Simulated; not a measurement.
# Calculated records

## TiTe2 (model structure) sheet: optical absorption

The cell holds 3 atoms: 2 Te and 1 Ti. Cell: a = 3.747 Å, b = 3.747 Å, c = 18.500 Å, α = 90.0°, β = 90.0°, γ = 120.0°. All Se replaced by Te in a single layer of TiSe2. Vacuum lies along c.

```yaml
method: DFT, PBE, plane-wave PAW, default files, scalar-relativistic, independent-particle optical response without local fields (and 2 further levels or steps)
program: unnamed code
settings_of_one_run: response mesh 21×21×1, line width 0.05 eV, carrier damping 0.03 eV, cutoff 420 eV, Fermi-Dirac occupations, smearing width 0.1 eV, geometry relaxed
cost: 3 runs, 69 s in all on 4 threads of Intel Xeon Platinum 8259CL at 2.50GHz (Skylake/Cascade Lake), shared host (the runs of this entry)
notes: Values taken over the cell’s volume include its vacuum. The program’s warnings: optics band completion and optics on partly filled bands. The Fermi-Dirac width of 0.1 eV acts as an electron temperature of 1200 K in the carriers’ term. The carriers’ damping of 0.03 eV is typed, not computed; it shapes the response at the lowest energies. Spin-orbit coupling is left out although heavy atoms are present.
gap_on_the_path: 0 eV
strongest_absorbance_peak: 7.67 eV
peak_absorbance: 18.2 %
```

At this level (PBE, independent particles) the TiTe2 sheet is metallic or nearly so and absorbs 6.0 % of green light at normal incidence. In the base run the highest peak of the absorbance, the carriers’ rise at the lowest energies apart, is 18.2 % of normally incident light, at 7.67 eV (E ∥ x, up to 20 eV).

[Logs are printed without paths, hosts, clocks, repeated set-up lines and the standing remarks that a program may print on its own settings, such as how far it seeks lower states.]

[Hosts, paths, dates, database ids (printed as entryN), source tags and the programs' standing remarks are cut or masked in the printed files.]
